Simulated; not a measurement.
# How well the gap of SrZrO3 (P4mm) can be computed, part 2 of 2

The study climbs from cheap functionals to G0W0 on SrZrO3 (P4mm) and then asks what each convergence step is worth.

Density functionals, hybrids, G0W0, plane waves, PAW. Known limits of the many-body steps: not at the basis limit; no spin-orbit coupling; coarse k mesh.

So far. Step 9 (G0W0, 4×4×4 mesh, 590 empty bands, screening to 230 eV …): Against the run with 4×4×4 mesh, 274 empty bands, screening to 138 eV, PAW set soft_1 files, the gap moves by +0.09 eV. Step 10 (G0W0@HSE06, 4×4×4 mesh, 274 empty bands, screening to …): Against the run with 4×4×4 mesh, 274 empty bands, screening to 138 eV, PAW set soft_1 files on LDA, the gap moves by +0.52 eV, while the start moved by +1.62 eV.

In doubt: masses and optical values from hybrid runs of this build are listed as unsure (steps 10, 13), which bears on the screening that GW takes from such a start.

## (11) G0W0@LDA, 4×4×4 mesh, 274 empty bands, screening to 138 eV, plasmon pole, PAW set soft_1 files

A plasmon pole stands in for the full frequency dependence of the screening; this run shows what that costs in accuracy.

This step: G0W0 on LDA, plane waves, PAW; PAW set soft_1.

input.yaml reads:

```yaml
crystal:
  lattice:
    - [4.176861, 0.0, 0.0]
    - [0.0, 4.176861, 0.0]
    - [0.0, 0.0, 4.274988]
  atoms:
    - { symbol: Sr, position: [0.5, 0.5, 0.558984] }
    - { symbol: Zr, position: [0.0, 0.0, 0.004599] }
    - { symbol: O, position: [0.0, 0.0, 0.479002] }
    - { symbol: O, position: [0.5, 0.0, 0.950708] }
    - { symbol: O, position: [0.0, 0.5, 0.950708] }
kpoints:
  mp_grid: { grid: [4, 4, 4] }
hamiltonian:
  xc: lda
  pseudopotentials: { kind: paw, paw: { folder: soft_1 }, xc_functional: pbe }
scf:
  occupations: { method: fixed }
gw:
  n_empty_bands: 274
  ecut_chi: 138
  qp_bands: [v2, c2]
  qp_kpoints: band_edges
  screening: { model: godby_needs }
```

Started as:

```
$ dft run input.yaml --threads 3 --pin off --max-ram 92160MiB --backend cuda --events-out ev --progress --plain --runs-dir out --devices 1 --max-vram 13GiB
```

The job ended after 27 s (1 × NVIDIA H100 80GB HBM3 (shared by 6 runs) with 3 threads of AMD EPYC 7R13 (Zen 3), shared host; peak memory 1.6 GiB).

This step gave:

```
bands summed                                 : 294
plasmon-pole fit frequency                   : 27.19 eV
RPA ε∞ on this mesh (eigenvalues)            : 4.396, 4.405, 4.405
plane waves in the screening matrix          : 257
G0W0 gap on the mesh                         : 4.962 eV
k of the valence top                         : 0, -0.5, -0.5
k of the conduction bottom                   : 0, 0, 0
starting gap on the mesh                     : 3.220 eV
least direct G0W0 gap on the computed points : 5.356 eV
```

Against the run with 4×4×4 mesh, 274 empty bands, screening to 138 eV, PAW set soft_1 files, the gap moves by −0.02 eV.

## (12) G0W0@LDA, 4×4×4 mesh, 274 empty bands, screening to 138 eV, hard PAW files

Other atomic data (hard PAW) test the pseudisation: the cutoff goes from 420 to 930 eV, with the same valence electrons.

This step: G0W0 on LDA, plane waves, PAW.

input.yaml, as its differences from that of step 11:

```diff
@@ -15,3 +15,3 @@
   xc: lda
-  pseudopotentials: { kind: paw, paw: { folder: soft_1 }, xc_functional: pbe }
+  pseudopotentials: { kind: paw, source: dft }
 scf:
@@ -23,2 +23,2 @@
   qp_kpoints: band_edges
-  screening: { model: godby_needs }
+  screening: { model: contour_deformation }
```

It took 45 s on 1 × NVIDIA H100 80GB HBM3 (shared by 6 runs) with 3 threads; peak memory 1.8 GiB.

Numbers from this step:

```
bands summed                                 : 294
RPA ε∞ on this mesh (eigenvalues)            : 4.398, 4.407, 4.407
plane waves in the screening matrix          : 257
G0W0 gap on the mesh                         : 4.995 eV
k of the valence top                         : 0, -0.5, -0.5
k of the conduction bottom                   : 0, 0, 0
starting gap on the mesh                     : 3.212 eV
least direct G0W0 gap on the computed points : 5.394 eV
```

Against the run with 4×4×4 mesh, 274 empty bands, screening to 138 eV, PAW set soft_1 files, the gap moves by +0.011 eV.

## (13) G0W0@PBE0, 4×4×4 mesh, 274 empty bands, screening to 138 eV, PAW set soft_1 files

This step: G0W0 on PBE0, plane waves, PAW; PAW set soft_1.

input.yaml, as its differences from that of step 12:

```diff
@@ -14,4 +14,4 @@
 hamiltonian:
-  xc: lda
-  pseudopotentials: { kind: paw, source: dft }
+  xc: pbe0
+  pseudopotentials: { kind: paw, paw: { folder: soft_1 } }
 scf:
```

Run time: 70 s. Hardware: 1 × NVIDIA H100 80GB HBM3 (shared by 6 runs) with 3 threads; peak memory 1.7 GiB.

Numbers from this step:

```yaml
bands_summed: 294
rpa_eps_infinity_on_this_mesh_eigenvalues: 3.266, 3.269, 3.269
plane_waves_in_the_screening_matrix: 257
g0w0_gap_on_the_mesh: 5.740 eV
k_of_the_valence_top: 0, -0.5, -0.5
k_of_the_conduction_bottom: 0, 0, 0
starting_gap_on_the_mesh: 5.596 eV
least_direct_g0w0_gap_on_the_computed_points: 6.199 eV
```

Against the run with 4×4×4 mesh, 274 empty bands, screening to 138 eV, PAW set soft_1 files on HSE06, the gap moves by +0.24 eV, while the start moved by +0.76 eV.

## (14) The ladder

Times are wall times on 1 × NVIDIA H100 80GB HBM3 (shared by 6 runs) with 3 threads of AMD EPYC 7R13 (Zen 3), shared host, good to a factor of about two. G0W0 rows are gaps on the mesh, lowered by the amount that the mesh misses the start's edges, a rough step that assumes the same correction there.

```csv
level,gap (eV),least direct gap (eV),time
LDA,3.22,3.59,9.6 s
LDA+SOC,3.22,3.58,15 s
HSE06,4.84,5.31,22 s
PBE0,5.60,6.06,27 s
G0W0@LDA (97 empty bands),4.96,-,18 s
G0W0@LDA (274 empty bands),4.98,-,29 s
G0W0@LDA (590 empty bands),5.07,-,57 s
G0W0@HSE06 (274 empty bands),5.50,-,58 s
"G0W0@LDA (274 empty bands, plasmon pole)",4.96,-,27 s
"G0W0@LDA (274 empty bands, hard PAW)",5.00,-,45 s
G0W0@PBE0 (274 empty bands),5.74,-,70 s
```

## (15) Adding up the best estimate

```csv
term,eV,running total (eV)
"G0W0 on the mesh, top rung",5.071,5.071
"to the limit, by a line in one over the bands through the two top rungs",+0.081,5.152
"spin-orbit change, from LDA",−0.001,5.152
```

Changes that are not added in, each against a run with equal bands and cutoff:

```csv
change,eV
start HSE06,+0.52
plasmon pole in place of full frequency,−0.02
hard PAW files,+0.01
start PBE0,+0.76
```

## (16) What came out

```json
{
  "LDA gap": "3.22 eV, indirect",
  "HSE06": "4.84 eV",
  "PBE0": "5.60 eV",
  "G0W0, top rung on the mesh": "5.07 eV",
  "best estimate, G0W0@LDA with spin-orbit change": "5.15 eV",
  "GW settings of the top rung": "4×4×4 mesh, 590 empty bands, screening to 230 eV, PAW set soft_1 files",
  "known limits": "one-shot GW, static lattice; one k mesh, untested; coarse k mesh"
}
```

**Reading.** The best estimate for G0W0@LDA is 5.15 eV, indirect by LDA+SOC, against 3.22 eV at the start (both with spin-orbit coupling). The pair of rungs below gives a limit −0.15 eV away. Of the changes left open the largest, +0.76 eV, comes from starting at PBE0. Among the functionals HSE06 comes nearest: −0.32 eV from the estimate. That ranking leans on the start chosen for G0W0. The RPA ε∞ on the GW mesh averages 4.4 against 4.5 from perturbation theory, which takes a denser mesh of its own and holds the xc response as well. All runs took 6.9 min, 73 % of it in G0W0. The 4×4×4 mesh is coarse for this cell (its supercell is 17 Å along the shortest edge). The RPA ε∞ on it, from the LDA start, is 4.38 and 4.39; such meshes misread the long-range screening, most where the gap is narrow.

[Paths, hosts, dates, memory and timing lines, banners, echoed tables and standing remarks are left out of the program output.]

[Logs are printed without paths, hosts, clocks, repeated set-up lines and the standing remarks that a program may print on its own settings, such as how far it seeks lower states.]

[Runs of the session that timed out or met a known fault of the program may be left out.]

[Cells called generated may have been cut or substituted from an entry of the Crystallography Open Database or the Materials Project.]

[Hosts, paths, dates, database ids (printed as entryN), source tags and the programs' standing remarks are cut or masked in the printed files.]
